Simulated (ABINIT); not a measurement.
**NbAgO3 (Pm-3m): G0W0 with and without spin-orbit coupling**

Is the spin-orbit change of the gap of NbAgO3 (Pm-3m) the same in DFT and in GW?

Program: ABINIT 10.8.3. Level of theory: PBEsol and many-body steps on it, plane waves. Results are calculated unless marked as measured.

**1. Set-up**

Symmetry: Pm-3m, No. 221, cubic system. The conventional cell has a = 4.024 Å, b = 4.024 Å, c = 4.024 Å, α = 90.00°, β = 90.00°, γ = 90.00°. Nearest to Nb lie 6 O at 2.01 Å. Nearest to Ag lie 12 O at 2.85 Å. Nearest to O lie 2 Nb at 2.01 Å. Farther neighbours and most contacts between anions are not listed.

The cell and positions are those that the Materials Project relaxed with its own functionals (PBE, PBE+U or r2SCAN), kept fixed.

**2. Empty states on the mesh, 2×2×2 mesh, 60 bands**

This step: ABINIT 10.8.3; DFT, PBEsol, plane waves, norm-conserving pseudopotentials.

The sums over transitions need many empty states on a uniform mesh; this step solves for them.

File run.abi:

```
acell 3*1.0 Angstrom
rprim 
  4.023986000000 0.000000000000 0.000000000000
  0.000000000000 4.023986000000 0.000000000000
  0.000000000000 0.000000000000 4.023986000000
ntypat 3
znucl 41 47 8
natom 5
typat 1 2 3 3 3
xred 
  0.000000000000 0.000000000000 0.000000000000
  0.500000000000 0.500000000000 0.500000000000
  0.500000000000 0.000000000000 0.000000000000
  0.000000000000 0.500000000000 0.000000000000
  0.000000000000 0.000000000000 0.500000000000
pp_dirpath "pseudos"
pseudos "Nb.upf, Ag.upf, O.upf"
ecut 37
ngkpt 2 2 2
nshiftk 1
shiftk 0 0 0
kptopt 1
chksymbreak 0
iscf -2
irdden 1
istwfk *1
nband 60
nbdbuf 4
tolwfr 1e-09
nstep 60
prtvol 0
indata_prefix "in"
outdata_prefix "out"
tmpdata_prefix "tmp"
```

Launch:

```console
OMP_NUM_THREADS=1 mpirun -n 4 abinit run.abi > log
```

Numbers of over 12 decimals in the logs are rounded to 6 here.

What it wrote:

```text
.Version 10.8.3 of ABINIT. v10.8.2 released Aug 2026.

 Symmetries : space group Pm -3 m (#221); Bravais cP (primitive cubic)
[... echo of the input left out ...]
== DATASET  1 ==================================================================
-   mpi_nproc: 4, omp_nthreads: 1 (-1 if OMP is not activated)

--- !DatasetInfo
iteration_state: {dtset: 1, }
dimensions: {natom: 5, nkpt: 4, mband: 60, nsppol: 1, nspinor: 1, nspden: 1, mpw: 4748, }
cutoff_energies: {ecut:  37.0, pawecutdg:  -1.0, }
[...]
0.95432    0.98407    0.98407    0.98407    1.02375    1.02375    1.02375    1.09172
   1.17285    1.17285    1.17285    1.34495    1.34495    1.34495    1.39561    1.39561
   1.42110    1.42110    1.42110    1.53197
 prteigrs : prtvol=0 or 1, do not print more k-points.

== END DATASET(S) ==============================================================
================================================================================

 -outvars: echo values of variables after computation  --------
            nband          60
             nkpt           4
          spgroup         221
 [... the other variables as echoed above ...]

 Calculation completed.
```

Wall time 17 s (4 MPI ranks of Arm Neoverse V1, shared host); peak memory 0.29 GiB; 67 s of CPU time.

Numbers from this step:

- gap: 1.328 eV
- k of the valence top: 0.5, 0.5, 0
- k of the conduction bottom: 0.5, 0, 0
- least direct gap: 1.532 eV
- k points computed: 4
- lowest point of the top converged band, above the valence top: 30.53 eV

On this mesh the gap is 1.328 eV.

The density comes from a self-consistent run that is not shown.

**3. Screening, 2×2×2 mesh, 56 bands, screening to 98 eV**

The RPA dielectric matrix is built and inverted for each q.

This step: RPA screening on PBEsol, plane waves, norm-conserving pseudopotentials.

run.abi, as its differences from that of step 2:

```diff
@@ -23,10 +23,11 @@
 chksymbreak 0
-iscf -2
-irdden 1
 istwfk *1
-nband 60
-nbdbuf 4
-tolwfr 1e-09
-nstep 60
-prtvol 0
+occopt 1
+irdwfk 1
+optdriver 3
+nband 56
+ecuteps 3.6
+inclvkb 0
+awtr 1
+symchi 1
 indata_prefix "in"
```

What it wrote:

```text
.Version 10.8.3 of ABINIT. v10.8.2 released Aug 2026.

 Symmetries : space group Pm -3 m (#221); Bravais cP (primitive cubic)
[... echo of the input left out ...]
== DATASET  1 ==================================================================
-   mpi_nproc: 4, omp_nthreads: 1 (-1 if OMP is not activated)

--- !DatasetInfo
iteration_state: {dtset: 1, }
dimensions: {natom: 5, nkpt: 4, mband: 56, nsppol: 1, nspinor: 1, nspden: 1, mpw: 4748, }
cutoff_energies: {ecut:  37.0, pawecutdg:  -1.0, }
electrons: {nelect:   5.00000000E+01, charge:   0.00000000E+00, occopt:   1.00000000E+00, tsmear:   1.00000000E-02, }

 SCREENING: Calculation of the susceptibility and dielectric matrices

 Based on a program developped by R.W. Godby, V. Olevano, G. Onida, and L. Reining.
 Incorporated in ABINIT by V. Olevano, G.-M. Rignanese, and M. Torrent.
.Using double precision arithmetic ; gwpc =  8

[... cell and pseudopotentials left out ...]
--------------------------------------------------------------------------------

 ==== K-mesh for the wavefunctions ====
 Number of points in the irreducible wedge :     4
[... list of points left out ...]
 Together with 48 symmetry operations and time-reversal symmetry
 yields     8 points in the full Brillouin Zone.

 ==== Q-mesh for the screening function ====
 Number of points in the irreducible wedge :     4
[... list of points left out ...]
 Together with 48 symmetry operations and time-reversal symmetry
 yields     8 points in the full Brillouin Zone.

 setmesh: FFT mesh size selected  =    27x   27x   27
          total number of points  =        19683

 vcoul_init : cutoff-mode = AUXILIARY_FUNCTION
 q-points for optical limit:   1
     1)      0.000010    0.000020    0.000030

- screening: taking advantage of time-reversal symmetry
- Maximum band index for partially occupied states nbvw = 25
- Remaining bands to be divided among processors   nbcw = 31
- Number of bands treated by each node ~7

 Number of electrons calculated from density =   50.0000; Expected =   50.0000
 average of density, n =  0.113711
 r_s =    1.2805
 omega_plasma =   32.5280 [eV]

 calculating chi0 at frequencies [eV] :
  1    0.000000E+00    0.000000E+00
  2    0.000000E+00    3.252802E+01

--------------------------------------------------------------------------------
  q-point number  1        q = ( 0.000000, 0.000000, 0.000000) [r.l.u.]
--------------------------------------------------------------------------------
[... chi0 elements left out ...]
 For q-point:  0.000010 0.000020 0.000030
  dielectric constant =  20.4877
  dielectric constant without local fields =  21.2641

  Average fulfillment of the sum rule on Im[epsilon] for q-point    1 :     27.37  [%]
[... wings left out ...]
  q-point number  2        q = ( 0.500000, 0.000000, 0.000000) [r.l.u.]
--------------------------------------------------------------------------------
[... chi0 elements left out ...]
  Average fulfillment of the sum rule on Im[epsilon] for q-point    2 :     37.51  [%]

 [... 2 further q-points ...]
```

Run time: 4.6 s. Hardware: 4 MPI ranks; peak memory 0.34 GiB.

Numbers from this step:

| Quantity | Value |
| --- | --- |
| ε∞ with local fields, on this mesh, along the program's q direction | 20.49 |
| the same without local fields | 21.26 |
| plasma frequency | 32.53 eV |
| plane waves in the screening matrix | 147 |

Local fields lower ε∞ by 4 %. On a Γ-centred mesh this coarse the value itself is usually too large, while a short band sum pulls it down.

**4. Scalar-relativistic**

The self-energy is evaluated for the states that the input lists, and the levels follow from it, in one-shot runs by the linearised quasiparticle equation.

This step: G0W0 on PBEsol, plane waves, norm-conserving pseudopotentials.

run.abi, as its differences from that of step 3:

```diff
@@ -26,8 +26,19 @@
 irdwfk 1
-optdriver 3
+optdriver 4
 nband 56
+gwcalctyp 0
+ecutsigx 37
+symsigma 1
+nkptgw 3
+kptgw 
+  0.5000000000 0.5000000000 0.0000000000
+  0.5000000000 0.0000000000 0.0000000000
+  0.0000000000 0.0000000000 0.0000000000
+bdgw 
+  23 27
+  24 28
+  23 28
 ecuteps 3.6
-inclvkb 0
-awtr 1
-symchi 1
+irdscr 1
+ppmodel 1
 indata_prefix "in"
```

What it wrote:

```text
.Version 10.8.3 of ABINIT. v10.8.2 released Aug 2026.

 Symmetries : space group Pm -3 m (#221); Bravais cP (primitive cubic)
[... echo of the input left out ...]
== DATASET  1 ==================================================================
-   mpi_nproc: 4, omp_nthreads: 1 (-1 if OMP is not activated)

--- !DatasetInfo
iteration_state: {dtset: 1, }
dimensions: {natom: 5, nkpt: 4, mband: 56, nsppol: 1, nspinor: 1, nspden: 1, mpw: 4748, }
cutoff_energies: {ecut:  37.0, pawecutdg:  -1.0, }
electrons: {nelect:   5.00000000E+01, charge:   0.00000000E+00, occopt:   1.00000000E+00, tsmear:   1.00000000E-02, }

 SIGMA: Calculation of the GW corrections

 Based on a program developped by R.W. Godby, V. Olevano, G. Onida, and L. Reining.
 Incorporated in ABINIT by V. Olevano, G.-M. Rignanese, and M. Torrent.
.Using double precision arithmetic ; gwpc =  8

[... cell and pseudopotentials left out ...]
--------------------------------------------------------------------------------

 ==== K-mesh for the wavefunctions ====
 Number of points in the irreducible wedge :     4
[... list of points left out ...]
 Together with 48 symmetry operations and time-reversal symmetry
 yields     8 points in the full Brillouin Zone.

 ==== Q-mesh for screening function ====
 Number of points in the irreducible wedge :     4
[... list of points left out ...]
 Together with 48 symmetry operations and time-reversal symmetry
 yields     8 points in the full Brillouin Zone.

 vcoul_init : cutoff-mode = AUXILIARY_FUNCTION
 q-points for optical limit:   1
     1)      0.000010    0.000020    0.000030
 setmesh: FFT mesh size selected  =    45x   45x   45
          total number of points  =        91125

 Number of electrons calculated from density =   50.0000; Expected =   50.0000
 average of density, n =  0.113711
 r_s =    1.2805
 omega_plasma =   32.5280 [eV]

 === KS Band Gaps ===
  >>>> For spin  1
   Minimum direct gap =   1.5320 [eV], located at k-point      :   0.5000  0.0000  0.0000
   Fundamental gap    =   1.3278 [eV], Top of valence bands at :   0.5000  0.5000  0.0000
                                       Bottom of conduction at :   0.5000  0.0000  0.0000
 SIGMA fundamental parameters:
 PLASMON POLE MODEL  1
 number of plane-waves for SigmaX                 4729
 number of plane-waves for SigmaC and W            147
 number of plane-waves for wavefunctions          4729
 number of bands                                    56
 number of independent spin polarizations            1
 number of spinorial components                      1
 number of k-points in IBZ                           4
 number of q-points in IBZ                           4
 number of symmetry operations                      48
 number of k-points in BZ                            8
 number of q-points in BZ                            8
 number of frequencies for dSigma/dE                 9
 frequency step for dSigma/dE [eV]                0.25
 number of omega for Sigma on real axis              0
 max omega for Sigma on real axis  [eV]           0.00
 zcut for avoiding poles [eV]                     0.10

 EPSILON^-1 parameters (SCR file):
 dimension of the eps^-1 matrix on file            147
 dimension of the eps^-1 matrix used               147
 number of plane-waves for wavefunctions          4729
 number of bands                                    56
 number of q-points in IBZ                           4
 number of frequencies                               2
 number of real frequencies                          1
 number of imag frequencies                          1

 matrix elements of self-energy operator (all in [eV])

 Perturbative Calculation

--- !SelfEnergy_ee
iteration_state: {dtset: 1, }
kpoint     : [   0.500,    0.500,    0.000, ]
spin       : 1
KS_gap     :    3.809
QP_gap     :    5.083
Delta_QP_KS:    1.274
data: !SigmaeeData |
     Band     E0 <VxcDFT>   SigX SigC(E0)      Z dSigC/dE  Sig(E)    E-E0       E
       23   5.459 -23.671 -29.415   5.663   0.788  -0.269 -23.735  -0.064   5.396
       24   5.459 -23.671 -29.415   5.663   0.788  -0.269 -23.735  -0.064   5.396
       25   6.078 -21.272 -26.116   5.521   0.766  -0.305 -20.753   0.519   6.598
       26   9.888 -18.619 -12.516  -3.817   0.784  -0.275 -16.826   1.793  11.681
       27   9.888 -18.619 -12.516  -3.817   0.784  -0.275 -16.826   1.793  11.681

--- !SelfEnergy_ee
iteration_state: {dtset: 1, }
kpoint     : [   0.500,    0.000,    0.000, ]
spin       : 1
KS_gap     :    1.532
QP_gap     :    2.970
Delta_QP_KS:    1.438
data: !SigmaeeData |
     Band     E0 <VxcDFT>   SigX SigC(E0)      Z dSigC/dE  Sig(E)    E-E0       E
       24   5.874 -22.908 -28.421   5.733   0.778  -0.285 -22.737   0.171   6.045
[...]
--- !SelfEnergy_ee
iteration_state: {dtset: 1, }
kpoint     : [   0.000,    0.000,    0.000, ]
spin       : 1
KS_gap     :    2.570
QP_gap     :    3.577
Delta_QP_KS:    1.006
data: !SigmaeeData |
     Band     E0 <VxcDFT>   SigX SigC(E0)      Z dSigC/dE  Sig(E)    E-E0       E
[...]
26   7.554 -16.734 -10.959  -3.866   0.810  -0.235 -15.188   1.546   9.101
       27   7.554 -16.734 -10.959  -3.866   0.810  -0.235 -15.188   1.546   9.101
       28   7.554 -16.734 -10.959  -3.866   0.810  -0.235 -15.188   1.546   9.101

== END DATASET(S) ==============================================================
================================================================================

 -outvars: echo values of variables after computation  --------
           etotal      0.0000000000E+00
            nband          56
             nkpt           4
          spgroup         221
 [... the other variables as echoed above ...]

 Calculation completed.
```

Run time: 5.8 s. Hardware: 4 MPI ranks; peak memory 0.28 GiB; 23 s of CPU time.

Numbers from this step:

| Quantity | Value |
| --- | --- |
| G0W0 gap on the points computed | 2.417 eV |
| starting gap on the mesh | 1.328 eV |
| k of the valence top | 0.5, 0.5, 0 |
| k of the conduction bottom | 0.5, 0, 0 |
| Z at the valence top | 0.766 |
| Z at the conduction bottom | 0.812 |
| least direct G0W0 gap on the computed points | 2.970 eV |

The gap on the mesh goes from 1.33 eV to 2.42 eV, a correction of +1.09 eV.

**5. Empty states on the mesh, 2×2×2 mesh, 122 bands**

This step: DFT, PBEsol with spin-orbit coupling, plane waves, norm-conserving pseudopotentials.

run.abi, as its differences from that of step 4:

```diff
@@ -18,2 +18,3 @@
 ecut 37
+nspinor 2
 ngkpt 2 2 2
@@ -23,22 +24,10 @@
 chksymbreak 0
+iscf -2
+irdden 1
 istwfk *1
-occopt 1
-irdwfk 1
-optdriver 4
-nband 56
-gwcalctyp 0
-ecutsigx 37
-symsigma 1
-nkptgw 3
-kptgw 
-  0.5000000000 0.5000000000 0.0000000000
-  0.5000000000 0.0000000000 0.0000000000
-  0.0000000000 0.0000000000 0.0000000000
-bdgw 
-  23 27
-  24 28
-  23 28
-ecuteps 3.6
-irdscr 1
-ppmodel 1
+nband 122
+nbdbuf 10
+tolwfr 1e-09
+nstep 60
+prtvol 0
 indata_prefix "in"
```

What it wrote:

```text
.Version 10.8.3 of ABINIT. v10.8.2 released Aug 2026.

 Symmetries : space group Pm -3 m (#221); Bravais cP (primitive cubic)
[... echo of the input left out ...]
== DATASET  1 ==================================================================
-   mpi_nproc: 4, omp_nthreads: 1 (-1 if OMP is not activated)

--- !DatasetInfo
iteration_state: {dtset: 1, }
dimensions: {natom: 5, nkpt: 4, mband: 122, nsppol: 1, nspinor: 2, nspden: 1, mpw: 4748, }
cutoff_energies: {ecut:  37.0, pawecutdg:  -1.0, }
[...]
1.34840    1.34840    1.34840    1.34840    1.39580    1.39580    1.39580    1.39580
   1.42085    1.42085    1.42085    1.42085    1.42085    1.42085    1.52970    1.53166
   1.54315    1.54389
 prteigrs : prtvol=0 or 1, do not print more k-points.

== END DATASET(S) ==============================================================
================================================================================

 -outvars: echo values of variables after computation  --------
            nband         122
             nkpt           4
          spgroup         221
 [... the other variables as echoed above ...]

 Calculation completed.
```

Run time: 87 s. Hardware: 4 MPI ranks; peak memory 0.4 GiB.

This step gave:

| Quantity | Value |
| --- | --- |
| gap | 1.296 eV |
| k of the valence top | 0.5, 0.5, 0 |
| k of the conduction bottom | 0.5, 0, 0 |
| least direct gap | 1.405 eV |
| k points computed | 4 |
| lowest point of the top converged band, above the valence top | 30.52 eV |

On this mesh the gap is 1.296 eV.

The density comes from a self-consistent run that is not shown, made with spin-orbit coupling and fully relativistic files.

**6. Screening, 2×2×2 mesh, 112 bands, screening to 98 eV**

This step: RPA screening on PBEsol with spin-orbit coupling, plane waves, norm-conserving pseudopotentials.

run.abi, as its differences from that of step 5:

```diff
@@ -24,10 +24,11 @@
 chksymbreak 0
-iscf -2
-irdden 1
 istwfk *1
-nband 122
-nbdbuf 10
-tolwfr 1e-09
-nstep 60
-prtvol 0
+occopt 1
+irdwfk 1
+optdriver 3
+nband 112
+ecuteps 3.6
+inclvkb 0
+awtr 1
+symchi 1
 indata_prefix "in"
```

What it wrote:

```text
.Version 10.8.3 of ABINIT. v10.8.2 released Aug 2026.

 Symmetries : space group Pm -3 m (#221); Bravais cP (primitive cubic)
[... echo of the input left out ...]
== DATASET  1 ==================================================================
-   mpi_nproc: 4, omp_nthreads: 1 (-1 if OMP is not activated)

--- !DatasetInfo
iteration_state: {dtset: 1, }
dimensions: {natom: 5, nkpt: 4, mband: 112, nsppol: 1, nspinor: 2, nspden: 1, mpw: 4748, }
cutoff_energies: {ecut:  37.0, pawecutdg:  -1.0, }
electrons: {nelect:   5.00000000E+01, charge:   0.00000000E+00, occopt:   1.00000000E+00, tsmear:   1.00000000E-02, }

 SCREENING: Calculation of the susceptibility and dielectric matrices

 Based on a program developped by R.W. Godby, V. Olevano, G. Onida, and L. Reining.
 Incorporated in ABINIT by V. Olevano, G.-M. Rignanese, and M. Torrent.
.Using double precision arithmetic ; gwpc =  8

[... cell and pseudopotentials left out ...]
--------------------------------------------------------------------------------

 ==== K-mesh for the wavefunctions ====
 Number of points in the irreducible wedge :     4
[... list of points left out ...]
 Together with 48 symmetry operations and time-reversal symmetry
 yields     8 points in the full Brillouin Zone.

 ==== Q-mesh for the screening function ====
 Number of points in the irreducible wedge :     4
[... list of points left out ...]
 Together with 48 symmetry operations and time-reversal symmetry
 yields     8 points in the full Brillouin Zone.

 setmesh: FFT mesh size selected  =    27x   27x   27
          total number of points  =        19683

 vcoul_init : cutoff-mode = AUXILIARY_FUNCTION
 q-points for optical limit:   1
     1)      0.000010    0.000020    0.000030

- screening: taking advantage of time-reversal symmetry
- Maximum band index for partially occupied states nbvw = 50
- Remaining bands to be divided among processors   nbcw = 62
- Number of bands treated by each node ~15

 Number of electrons calculated from density =   50.0000; Expected =   50.0000
 average of density, n =  0.113711
 r_s =    1.2805
 omega_plasma =   32.5280 [eV]

 calculating chi0 at frequencies [eV] :
  1    0.000000E+00    0.000000E+00
  2    0.000000E+00    3.252802E+01

--------------------------------------------------------------------------------
  q-point number  1        q = ( 0.000000, 0.000000, 0.000000) [r.l.u.]
--------------------------------------------------------------------------------
[... chi0 elements left out ...]
 For q-point:  0.000010 0.000020 0.000030
  dielectric constant =  21.0422
  dielectric constant without local fields =  21.8474

  Average fulfillment of the sum rule on Im[epsilon] for q-point    1 :     27.37  [%]
[... wings left out ...]
  q-point number  2        q = ( 0.500000, 0.000000, 0.000000) [r.l.u.]
--------------------------------------------------------------------------------
[... chi0 elements left out ...]
  Average fulfillment of the sum rule on Im[epsilon] for q-point    2 :     37.53  [%]

 [... 2 further q-points ...]
```

Elapsed: 17 s, on 4 MPI ranks; peak memory 1.1 GiB; 68 s of CPU time.

This step gave:

| Item | Value |
| --- | --- |
| ε∞ with local fields, on this mesh, along the program's q direction | 21.04 |
| the same without local fields | 21.85 |
| plasma frequency | 32.53 eV |
| plane waves in the screening matrix | 147 |

(Part 1 of 2 ends here.)

[Paths, hosts, dates, memory and timing lines, banners, echoed tables and standing remarks are left out of the program output.]

[Logs are printed without paths, hosts, clocks, repeated set-up lines and the standing remarks that a program may print on its own settings, such as how far it seeks lower states.]

[Runs of the session that timed out or met a known fault of the program may be left out.]

[Hosts, paths, dates, database ids (printed as entryN), source tags and the programs' standing remarks are cut or masked in the printed files.]

[G0W0 gaps are taken among the corrected bands and points alone; a level outside them can change the order at an edge.]

[Where the unnamed code stands beside ABINIT at settings called matched, ABINIT's density can come from a denser mesh and the files from another edition; pairs whose starting gaps differed by over 0.03 eV were left out, so agreement reads better than it is.]
